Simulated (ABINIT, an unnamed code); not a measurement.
**TaC (Fm-3m): phonons and their coupling to the electrons**

How strong is the electron-phonon coupling in TaC (Fm-3m)?

Method: DFT PBE, scalar-relativistic, plane waves, PseudoDojo norm-conserving pseudopotentials, in ABINIT 10.8.3.

The experiments to compare with:

“Superconductivity and topological aspects of the rock-salt carbides NbC and TaC” (2020, arxiv:2006.02321) reports for TaC, rock salt, by specific heat and Tc with McMillan formula (pressed powder pellet): electron-phonon coupling λ (McMillan inversion of measured Tc and Debye temperature, mu*=0.13) 0.65 ± 0.03 [not directly measured: semi-empirical McMillan estimate from measured Tc and Debye …].

Report form: the programs' logs are mostly left out.

The database entry behind the starting cell differs from later determinations by our own check (0.1 to 0.3 % short, probably kX units), so it need not match the best structure at ambient conditions.

## 1. Starting point

The structure is cubic, space group Fm-3m (No. 225). Conventional cell: a = 4.446 Å, b = 4.446 Å, c = 4.446 Å, α = 90.00°, β = 90.00°, γ = 90.00°. Nearest to Ta lie 6 C at 2.22 Å. Nearest to C lie 6 Ta at 2.22 Å. Farther neighbours are not listed.

## 2. A probe with smearing

A first run with smearing and empty bands tells whether the crystal has a gap, which decides between fixed occupations and smearing later on.

The input, probe.abi:

```
# ground state
tolvrs 1.0d-08
prtden 1
prtwf 1

# basis, mesh and filling
ecut 37.0
ngkpt 8 8 8
nshiftk 1
shiftk 0.0 0.0 0.0
istwfk *1
occopt 7
tsmear 0.005
nband 15
nstep 100
diemac 9.0
prtebands 0
prtgsr 0

# cell and atoms
acell 3*1.0 Angstrom
rprim 
    0.0 2.223 2.223
    2.223 0.0 2.223
    2.223 2.223 0.0
ntypat 2
znucl 73 6
natom 2
typat 1 2
xred 
    0.0 0.0 0.0
    0.5 0.5 0.5
pp_dirpath "./pseudo"
pseudos "Ta.upf, C.upf"
```

Started as:

```sh
$ OMP_NUM_THREADS=1 mpirun -n 16 abinit probe.abi > probe.log
```

It took 3.6 s on 16 MPI ranks of Arm Neoverse V2, shared host; 55 s of CPU time.

Read from the output:

```yaml
volume_per_atom: 10.99 Å³
pressure: 6.327 GPa
gap_on_the_k_mesh: 0 eV
```

No gap opens on this mesh, so smearing is kept; the printed pressure holds the stress of the finite basis too.

## 3. Relaxation

The harmonic expansion needs vanishing forces, and a free crystal bears no stress, so cell and atoms are brought to rest. Stress is more sensitive to the basis than forces are: the last 3 Ha under the cutoff are smoothed with ecutsm, and the cutoff is raised above that of the later runs.

The input, relax.abi:

```
# relaxation
ionmov 2
optcell 2
dilatmx 1.08
ntime 40
tolmxf 1.0d-05
tolvrs 1.0d-14
prtwf 0
prtden 0
chksymtnons 0

# basis, mesh and filling
ecut 46.0
ecutsm 3.0
ngkpt 10 10 10
nshiftk 1
shiftk 0.0 0.0 0.0
istwfk *1
occopt 7
tsmear 0.01
nband 15
nstep 100
diemac 1000000.0
prtebands 0
prtgsr 0

# cell and atoms
acell 3*1.0 Angstrom
rprim 
    0.0 2.223 2.223
    2.223 0.0 2.223
    2.223 2.223 0.0
ntypat 2
znucl 73 6
natom 2
typat 1 2
xred 
    0.0 0.0 0.0
    0.5 0.5 0.5
pp_dirpath "./pseudo"
pseudos "Ta.upf, C.upf"
```

Started as:

```sh
$ OMP_NUM_THREADS=1 mpirun -n 16 abinit relax.abi > relax.log
```

It took 17 s on 16 MPI ranks; 4.4 min of CPU time.

Step by step:

| step | energy less that of the first step (eV) | largest force (eV/Å) | volume (Å³) |
| --- | --- | --- | --- |
| 1 | 0.0000 | 0.0000 | 21.97 |
| 2 | -0.0087 | 0.0000 | 22.41 |
| 3 | -0.0087 | 0.0000 | 22.40 |
| 4 | -0.0087 | 0.0000 | 22.40 |

| conventional cell, symmetrised | before | after | change |
| --- | --- | --- | --- |
| a (Å) | 4.446 | 4.475 | +0.7 % |
| b (Å) | 4.446 | 4.475 | +0.7 % |
| c (Å) | 4.446 | 4.475 | +0.7 % |
| volume (Å³/atom) | 10.99 | 11.20 | +2.0 % |

Final coordinates:

```xyz
2
Lattice="0.0000 2.2375 2.2375 2.2375 0.0000 2.2375 2.2375 2.2375 0.0000" Properties=species:S:1:pos:R:3 pbc="T T T"
Ta    0.0000    0.0000    0.0000
C     2.2375    2.2375    2.2375
```

This step gave:

- volume per atom: 11.20 Å³
- pressure: 2.61e-6 GPa

The volume changes by +2.0 % in this run and stands +2.0 % from the first cell.

## 4. Ground state

The response is built on these wavefunctions, so the potential is converged far more tightly than an energy would need. Smearing stays on, as the first look found no gap above 0.3 eV.

The input, gs.abi:

```
# ground state
tolvrs 1.0d-16
prtden 1
prtwf 1

# basis, mesh and filling
ecut 37.0
ngkpt 12 12 12
nshiftk 1
shiftk 0.0 0.0 0.0
istwfk *1
occopt 7
tsmear 0.01
nband 15
nstep 100
diemac 1000000.0
prtebands 0
prtgsr 0

# cell and atoms
acell 3*1.0 Angstrom
rprim 
    0.0 2.237488551 2.237488551
    2.237488551 0.0 2.237488551
    2.237488551 2.237488551 0.0
ntypat 2
znucl 73 6
natom 2
typat 1 2
xred 
    0.0 0.0 0.0
    0.5 0.5 0.5
pp_dirpath "./pseudo"
pseudos "Ta.upf, C.upf"
```

Started as:

```sh
$ OMP_NUM_THREADS=1 mpirun -n 16 abinit gs.abi > gs.log
```

The job ended after 6.8 s (16 MPI ranks).

Read from the output:

| Quantity | Value |
| --- | --- |
| pressure | -0.1558 GPa |

The cell stands at -0.16 GPa: the relaxation ran with a smoothed and higher cutoff and on another k mesh.

## 5. Linear response at Γ

At q = 0 one unit cell holds all displacements. The response is solved for single atoms along the cell's directions, and symmetry skips those that follow from others. The crystal is treated as a metal, which screens a static field, so no field response is asked.

The input, dfpt_gamma.abi:

```

# common to the responses
getwfk_filepath "gso_WFK"
kptopt 2
nqpt 1
qpt 0.0 0.0 0.0
asr 0
chneut 0

# displacements
rfphon 1
rfatpol 1 2
rfdir 1 1 1
tolvrs 1.0d-10
prtwf 0
prtpot 1

# basis, mesh and filling
ecut 37.0
ngkpt 12 12 12
nshiftk 1
shiftk 0.0 0.0 0.0
istwfk *1
occopt 7
tsmear 0.01
nband 15
nstep 100
diemac 1000000.0
prtebands 0
prtgsr 0

# cell and atoms
acell 3*1.0 Angstrom
rprim 
    0.0 2.237488551 2.237488551
    2.237488551 0.0 2.237488551
    2.237488551 2.237488551 0.0
ntypat 2
znucl 73 6
natom 2
typat 1 2
xred 
    0.0 0.0 0.0
    0.5 0.5 0.5
pp_dirpath "./pseudo"
pseudos "Ta.upf, C.upf"
```

Started as:

```sh
$ OMP_NUM_THREADS=1 mpirun -n 16 abinit dfpt_gamma.abi > dfpt_gamma.log
```

Elapsed: 29 s, on 16 MPI ranks.

Read from the output:

| Item | Value |
| --- | --- |
| largest acoustic frequency at the zone centre before the sum rule | 2.35 cm⁻¹ |
| highest optical zone-centre mode (no LO-TO term) | 541.1 cm⁻¹ |
| lowest optical zone-centre mode | 541.1 cm⁻¹ |

The acoustic modes at Γ come out as far as 2.4 cm⁻¹ from zero, where they should vanish, a small numerical error.

## 6. Linear response on the mesh

Linear response treats each wavevector of the 4×4×4 mesh in the unit cell; the first-order potentials are kept for the electron-phonon matrix elements.

The input, dfpt_q.abi:

```
ndtset 7

# wavevectors
qpt1 0.25 0.0 0.0
qpt2 0.5 0.0 0.0
qpt3 0.25 0.25 0.0
qpt4 0.5 0.25 0.0
qpt5 -0.25 0.25 0.0
qpt6 0.5 0.5 0.0
qpt7 -0.25 0.5 0.25

# displacements
getwfk_filepath "gso_WFK"
getwfq_filepath "gso_WFK"
kptopt 3
nqpt 1
rfphon 1
rfatpol 1 2
rfdir 1 1 1
tolvrs 1.0d-10
prtwf 0
prtpot 1

# basis, mesh and filling
ecut 37.0
ngkpt 12 12 12
nshiftk 1
shiftk 0.0 0.0 0.0
istwfk *1
occopt 7
tsmear 0.01
nband 15
nstep 100
diemac 1000000.0
prtebands 0
prtgsr 0

# cell and atoms
acell 3*1.0 Angstrom
rprim 
    0.0 2.237488551 2.237488551
    2.237488551 0.0 2.237488551
    2.237488551 2.237488551 0.0
ntypat 2
znucl 73 6
natom 2
typat 1 2
xred 
    0.0 0.0 0.0
    0.5 0.5 0.5
pp_dirpath "./pseudo"
pseudos "Ta.upf, C.upf"
```

Started as:

```sh
$ OMP_NUM_THREADS=1 mpirun -n 16 abinit dfpt_q.abi > dfpt_q.log
```

Run time: 32 min. Hardware: 16 MPI ranks; 8.6 h of CPU time.

Read from the output:

```yaml
lowest_mode_on_the_q_mesh_acoustic_ones_at_the_zone_centre_apart: 83.11 cm⁻¹
```

Frequencies (cm⁻¹) before the sum rule at the irreducible wavevectors but Γ, which is solved apart; negative means imaginary. Frequencies by wavevector:

| q (fractions) | star | mode 1 | mode 2 | mode 3 | mode 4 | mode 5 | mode 6 |
| --- | --- | --- | --- | --- | --- | --- | --- |
| 0.25 0 0 | 8 | 102.2 | 102.2 | 159.8 | 579.4 | 579.4 | 621.5 |
| 0.5 0 0 | 4 | 83.11 | 83.11 | 124 | 612 | 612 | 664 |
| 0.25 0.25 0 | 6 | 114.2 | 114.2 | 142.1 | 548.9 | 548.9 | 638.3 |
| 0.5 0.25 0 | 24 | 129.2 | 134.8 | 162.1 | 595.8 | 599.7 | 619.5 |
| -0.25 0.25 0 | 12 | 94.93 | 135.7 | 143.3 | 554.8 | 608.3 | 644.3 |
| 0.5 0.5 0 | 3 | 147 | 147 | 169.8 | 573.5 | 573.5 | 609 |
| -0.25 0.5 0.25 | 6 | 122.8 | 160 | 160 | 579.9 | 579.9 | 608.8 |

## 7. Interpolated phonon bands

anaddb transforms the dynamical matrices to force constants and back along the path; points of the mesh come back as solved, but for the sum rule and, in polar crystals, the LO-TO term at Γ; the rest is interpolation.

The input, anaddb.abi:

```
ddb_filepath "all_DDB"
output_file "anaddb.abo"
outdata_prefix "anaddb"
ifcflag 1
ngqpt 4 4 4
nqshft 1
q1shft 0.0 0.0 0.0
asr 1
chneut 0
dipdip 0
dipquad 0
quadquad 0
enunit 0
eivec 0
nph1l 62
qph1l 
    0.0 0.0 0.0 1.0
    0.05 0.0 0.05 1.0
    0.1 0.0 0.1 1.0
    0.15 0.0 0.15 1.0
    0.2 0.0 0.2 1.0
    0.25 0.0 0.25 1.0
    0.3 0.0 0.3 1.0
    0.35 0.0 0.35 1.0
    0.4 0.0 0.4 1.0
    0.45 0.0 0.45 1.0
    0.5 0.0 0.5 1.0
    0.5125 0.025 0.5125 1.0
    0.525 0.05 0.525 1.0
    0.5375 0.075 0.5375 1.0
    0.55 0.1 0.55 1.0
    0.5625 0.125 0.5625 1.0
    0.575 0.15 0.575 1.0
    0.5875 0.175 0.5875 1.0
    0.6 0.2 0.6 1.0
    0.6125 0.225 0.6125 1.0
    0.625 0.25 0.625 1.0
    0.375 0.375 0.75 1.0
    0.3375 0.3375 0.675 1.0
    0.3 0.3 0.6 1.0
    0.2625 0.2625 0.525 1.0
    0.225 0.225 0.45 1.0
    0.1875 0.1875 0.375 1.0
    0.15 0.15 0.3 1.0
    0.1125 0.1125 0.225 1.0
    0.075 0.075 0.15 1.0
    0.0375 0.0375 0.075 1.0
    0.0 0.0 0.0 1.0
    0.05 0.05 0.05 1.0
    0.1 0.1 0.1 1.0
    0.15 0.15 0.15 1.0
    0.2 0.2 0.2 1.0
    0.25 0.25 0.25 1.0
    0.3 0.3 0.3 1.0
    0.35 0.35 0.35 1.0
    0.4 0.4 0.4 1.0
    0.45 0.45 0.45 1.0
    0.5 0.5 0.5 1.0
    0.5 0.475 0.525 1.0
    0.5 0.45 0.55 1.0
    0.5 0.425 0.575 1.0
    0.5 0.4 0.6 1.0
    0.5 0.375 0.625 1.0
    0.5 0.35 0.65 1.0
    0.5 0.325 0.675 1.0
    0.5 0.3 0.7 1.0
    0.5 0.275 0.725 1.0
    0.5 0.25 0.75 1.0
    0.5 0.225 0.725 1.0
    0.5 0.2 0.7 1.0
    0.5 0.175 0.675 1.0
    0.5 0.15 0.65 1.0
    0.5 0.125 0.625 1.0
    0.5 0.1 0.6 1.0
    0.5 0.075 0.575 1.0
    0.5 0.05 0.55 1.0
    0.5 0.025 0.525 1.0
    0.5 0.0 0.5 1.0
```

The input, mrgddb.in:

```
all_DDB
merged
8
dfpt_gammao_DDB
dfpt_qo_DS1_DDB
dfpt_qo_DS2_DDB
dfpt_qo_DS3_DDB
dfpt_qo_DS4_DDB
dfpt_qo_DS5_DDB
dfpt_qo_DS6_DDB
dfpt_qo_DS7_DDB
```

Started as:

```sh
$ mrgddb < mrgddb.in > mrgddb.log
$ OMP_NUM_THREADS=1 anaddb anaddb.abi > anaddb.log
```

Run time: 0.53 s. Hardware: 1 thread.

This step gave:

| Quantity | Value |
| --- | --- |
| lowest frequency on the path | 0 cm⁻¹ |

Anaddb. The phonon branches at the labelled points (cm⁻¹):

| point | branch 1 | branch 2 | branch 3 | branch 4 | branch 5 | branch 6 |
| --- | --- | --- | --- | --- | --- | --- |
| Γ | 0 | 0 | 0 | 541 | 541 | 541 |
| halfway | 114 | 114 | 142 | 549 | 549 | 638 |
| X | 147 | 147 | 170 | 573 | 573 | 609 |
| halfway | 144 | 155 | 167 | 582 | 585 | 600 |
| U | 130 | 159 | 159 | 580 | 598 | 610 |
| jump to K | 130 | 159 | 159 | 580 | 598 | 610 |
| halfway | 98 | 128 | 147 | 552 | 596 | 637 |
| Γ | 0 | 0 | 0 | 541 | 541 | 541 |
| halfway | 102 | 102 | 160 | 579 | 579 | 621 |
| L | 83 | 83 | 124 | 612 | 612 | 664 |
| halfway | 110 | 128 | 152 | 595 | 601 | 636 |
| W | 123 | 160 | 160 | 580 | 580 | 609 |
| halfway | 140 | 160 | 164 | 582 | 593 | 593 |
| X | 147 | 147 | 170 | 573 | 573 | 609 |

All branches are real along the path.

## 8. Density of states

Sums over the zone need many more wavevectors than were solved, so the interpolation is sampled on a dense mesh.

The input, anaddb.abi:

```
ddb_filepath "all_DDB"
output_file "anaddb.abo"
outdata_prefix "anaddb"
ifcflag 1
ngqpt 4 4 4
nqshft 1
q1shft 0.0 0.0 0.0
asr 1
chneut 0
dipdip 0
dipquad 0
quadquad 0
prtdos 2
ng2qpt 17 17 17
dosdeltae 4.5563e-06
ntemper 11
temperinc 100.0
tempermin 0.0
```

Started as:

```sh
$ OMP_NUM_THREADS=1 anaddb anaddb.abi > anaddb.log
```

Wall time 0.96 s (1 thread).

Numbers from this step:

```
share of modes beyond 3i cm⁻¹ on the dense interpolated mesh : 0
zero-point energy per atom                                   : 67.84 meV
heat capacity at 300 K                                       : 18.61 J/(mol atoms K)
vibrational entropy at 300 K                                 : 21.58 J/(mol atoms K)
```

The phonon density of states has structure finer than the step of the table below, so its rows give means over 20 cm⁻¹, whole bins alone (the curve runs from -30 to 694 cm⁻¹). Peaks (cm⁻¹: height): 154.0: 0.0682, 582.0: 0.0486, 610.0: 0.0503, 638.0: 0.0348.

Tetrahedra. The phonon density of states by wavenumber; means over each step:

wavenumber (cm⁻¹), phonon density of states (1/cm⁻¹/cell) and a bar:
```
        0     0.0000 
       20     0.0000 
       40     0.0004 
       60     0.0011 #
       80     0.0034 ##
      100     0.0274 ##################
      120     0.0329 ######################
      140     0.0398 ###########################
      160     0.0450 ##############################
      180     0.0001 
      200     0.0000 
      220     0.0000 
      240     0.0000 
      260     0.0000 
      280     0.0000 
      300     0.0000 
      320     0.0000 
      340     0.0000 
      360     0.0000 
      380     0.0000 
      400     0.0000 
      420     0.0000 
      440     0.0000 
      460     0.0000 
      480     0.0000 
      500     0.0000 
      520     0.0000 
      540     0.0025 ##
      560     0.0190 #############
      580     0.0384 ##########################
      600     0.0429 #############################
      620     0.0206 ##############
      640     0.0229 ###############
      660     0.0033 ##
      680     0.0000
```

Harmonic thermodynamic functions per atom, summed over the density of states scaled to three modes an atom; melting is ignored. Thermodynamic functions:

| T (K) | F_vib (meV/atom) | S (J/mol-atom/K) | C_V (J/mol-atom/K) |
| --- | --- | --- | --- |
| 0 | 67.84 | 0 | 0 |
| 50 | 67.64 | 1.628 | 4.414 |
| 100 | 65.53 | 6.526 | 9.49 |
| 200 | 54.31 | 14.79 | 14.79 |
| 300 | 35.36 | 21.58 | 18.61 |
| 400 | 9.96 | 27.26 | 20.83 |
| 500 | -20.85 | 32.06 | 22.12 |
| 600 | -56.26 | 36.17 | 22.9 |
| 700 | -95.64 | 39.74 | 23.4 |
| 800 | -138.5 | 42.89 | 23.75 |
| 900 | -184.4 | 45.7 | 23.99 |
| 1000 | -233.1 | 48.24 | 24.16 |

At 300 K the heat capacity has reached 75 % of the Dulong-Petit value.

## 9. Levels on a dense mesh

The coupling is a sum over pairs of states at the Fermi level and needs a much denser mesh than the density does.

The input, nscf.abi:

```
# bands on a dense mesh
iscf -2
getden_filepath "gso_DEN"
tolwfr 1.0d-16
nbdbuf 2
prtwf 1

# basis, mesh and filling
ecut 37.0
ngkpt 24 24 24
nshiftk 1
shiftk 0.0 0.0 0.0
istwfk *1
occopt 7
tsmear 0.01
nband 15
nstep 100
diemac 1000000.0
prtebands 0
prtgsr 0

# cell and atoms
acell 3*1.0 Angstrom
rprim 
    0.0 2.237488551 2.237488551
    2.237488551 0.0 2.237488551
    2.237488551 2.237488551 0.0
ntypat 2
znucl 73 6
natom 2
typat 1 2
xred 
    0.0 0.0 0.0
    0.5 0.5 0.5
pp_dirpath "./pseudo"
pseudos "Ta.upf, C.upf"
```

Started as:

```sh
$ OMP_NUM_THREADS=1 mpirun -n 16 abinit nscf.abi > nscf.log
```

It took 17 s on 16 MPI ranks; 4.6 min of CPU time.

## 10. Coupling on the Fermi surface

The double-delta sum over the Fermi surface is done by tetrahedra, which need no width.

The input, eph.abi:

```
# electron-phonon driver
optdriver 7
eph_task 1
getwfk_filepath "nscfo_WFK"
getddb_filepath "all_DDB"
getdvdb_filepath "all_DVDB"
ddb_ngqpt 4 4 4
eph_intmeth 2
eph_fsewin 0.15
symdynmat 0
dipdip 0
dipquad 0
quadquad 0
ph_ngqpt 12 12 12
ph_nqshift 1
ph_qshift 0.0 0.0 0.0
ph_intmeth 1
ph_smear 3.0 meV
ph_ndivsm 8
ph_nqpath 3
ph_qpath 
    0.0 0.0 0.0
    0.5 0.0 0.5
    0.625 0.25 0.625
prtphdos 0

# basis, mesh and filling
ecut 37.0
ngkpt 24 24 24
nshiftk 1
shiftk 0.0 0.0 0.0
istwfk *1
occopt 7
tsmear 0.01
nband 15
nstep 100
diemac 1000000.0
prtebands 0
prtgsr 0

# cell and atoms
acell 3*1.0 Angstrom
rprim 
    0.0 2.237488551 2.237488551
    2.237488551 0.0 2.237488551
    2.237488551 2.237488551 0.0
ntypat 2
znucl 73 6
natom 2
typat 1 2
xred 
    0.0 0.0 0.0
    0.5 0.5 0.5
pp_dirpath "./pseudo"
pseudos "Ta.upf, C.upf"
```

Started as:

```sh
$ mrgdv merge all_DVDB dfpt_gammao_POT1 dfpt_gammao_POT4 dfpt_qo_DS1_POT1 dfpt_qo_DS1_POT2 dfpt_qo_DS1_POT4 dfpt_qo_DS1_POT5 dfpt_qo_DS2_POT1 dfpt_qo_DS2_POT2 dfpt_qo_DS2_POT4 dfpt_qo_DS2_POT5 dfpt_qo_DS3_POT1 dfpt_qo_DS3_POT4 dfpt_qo_DS4_POT1 dfpt_qo_DS4_POT2 dfpt_qo_DS4_POT3 dfpt_qo_DS4_POT4 dfpt_qo_DS4_POT5 dfpt_qo_DS4_POT6 dfpt_qo_DS5_POT1 dfpt_qo_DS5_POT3 dfpt_qo_DS5_POT4 dfpt_qo_DS5_POT6 dfpt_qo_DS6_POT1 dfpt_qo_DS6_POT4 dfpt_qo_DS7_POT1 dfpt_qo_DS7_POT2 dfpt_qo_DS7_POT4 dfpt_qo_DS7_POT5
$ OMP_NUM_THREADS=1 mpirun -n 16 abinit eph.abi > eph.log
```

The job ended after 63 s (16 MPI ranks).

This step gave:

- electron-phonon coupling constant: 0.8599
- density of states at the Fermi level: 0.6333 states/eV/cell
- logarithmic mean frequency weighted by the coupling: 243.1 K

Couplings of single modes at the solved wavevectors; frequencies and widths converted from Hartree. Mode couplings, the first 40 of 45 rows:

| q (fractions) | mode | frequency (cm⁻¹) | lambda | linewidth (GHz) |
| --- | --- | --- | --- | --- |
| 0 0 0 | 4 | 541 | 1.00e-4 | 0.3 |
| 0 0 0 | 5 | 541 | 1.00e-4 | 0.3 |
| 0 0 0 | 6 | 541 | 1.00e-4 | 0.3 |
| 0.25 0 0 | 1 | 102.2 | 0.0773 | 5.98 |
| 0.25 0 0 | 2 | 102.2 | 0.0787 | 6.08 |
| 0.25 0 0 | 3 | 159.8 | 0.0692 | 13.07 |
| 0.25 0 0 | 4 | 579.3 | 0.0664 | 164.7 |
| 0.25 0 0 | 5 | 579.3 | 0.0664 | 164.7 |
| 0.25 0 0 | 6 | 621.3 | 0.0337 | 96.32 |
| 0.5 0 0 | 1 | 83.1 | 0.8678 | 44.35 |
| 0.5 0 0 | 2 | 83.1 | 0.8675 | 44.33 |
| 0.5 0 0 | 3 | 124 | 1.404 | 159.7 |
| 0.5 0 0 | 4 | 611.8 | 0.0365 | 101.1 |
| 0.5 0 0 | 5 | 611.8 | 0.0361 | 99.99 |
| 0.5 0 0 | 6 | 663.9 | 0.0854 | 278.2 |
| 0.25 0.25 0 | 1 | 114.2 | 0.0574 | 5.54 |
| 0.25 0.25 0 | 2 | 114.2 | 0.0582 | 5.62 |
| 0.25 0.25 0 | 3 | 142.1 | 0.5015 | 74.92 |
| 0.25 0.25 0 | 4 | 548.8 | 0.0567 | 126.3 |
| 0.25 0.25 0 | 5 | 548.8 | 0.0558 | 124.2 |
| 0.25 0.25 0 | 6 | 638.2 | 0.0933 | 280.9 |
| 0.5 0.25 0 | 1 | 129.2 | 0.085 | 10.49 |
| 0.5 0.25 0 | 2 | 134.8 | 0.0331 | 4.45 |
| 0.5 0.25 0 | 3 | 162.1 | 0.08 | 15.55 |
| 0.5 0.25 0 | 4 | 595.7 | 0.0583 | 153 |
| 0.5 0.25 0 | 5 | 599.6 | 0.0401 | 106.7 |
| 0.5 0.25 0 | 6 | 619.4 | 0.0532 | 151 |
| -0.25 0.25 0 | 1 | 94.9 | 0.3814 | 25.43 |
| -0.25 0.25 0 | 2 | 135.7 | 0.9403 | 128 |
| -0.25 0.25 0 | 3 | 143.3 | 0.0378 | 5.73 |
| -0.25 0.25 0 | 4 | 554.7 | 0.0584 | 132.8 |
| -0.25 0.25 0 | 5 | 608.2 | 0.065 | 177.8 |
| -0.25 0.25 0 | 6 | 644.2 | 0.1095 | 336 |
| 0.5 0.5 0 | 1 | 147 | 0.0638 | 10.2 |
| 0.5 0.5 0 | 2 | 147 | 0.0632 | 10.09 |
| 0.5 0.5 0 | 3 | 169.8 | 0.1284 | 27.37 |
| 0.5 0.5 0 | 4 | 573.4 | 0.0391 | 94.99 |
| 0.5 0.5 0 | 5 | 573.4 | 0.0391 | 95.06 |
| 0.5 0.5 0 | 6 | 608.9 | 0.1294 | 354.6 |
| -0.25 0.5 0.25 | 1 | 122.9 | 0.4636 | 51.75 |

The run also writes an interpolated α²F; it is smeared by 3 meV, which distorts soft spectra, and is not used here.

λ sums to 0.86 on the q mesh, where the acoustic modes at Γ count as zero; the strongest single coupling, 1.4, is that of mode 3 at q = (0.5 0 0) (the Gaussian sums give totals of 0.77 and 0.77).

(Continued in part 2 of 2.)

[Host names and launcher messages were left out of these logs when they were recorded.]

[Logs are printed without paths, hosts, clocks, repeated set-up lines and the standing remarks that a program may print on its own settings, such as how far it seeks lower states.]

[Hosts, paths, dates, database ids (printed as entryN), source tags and the programs' standing remarks are cut or masked in the printed files.]
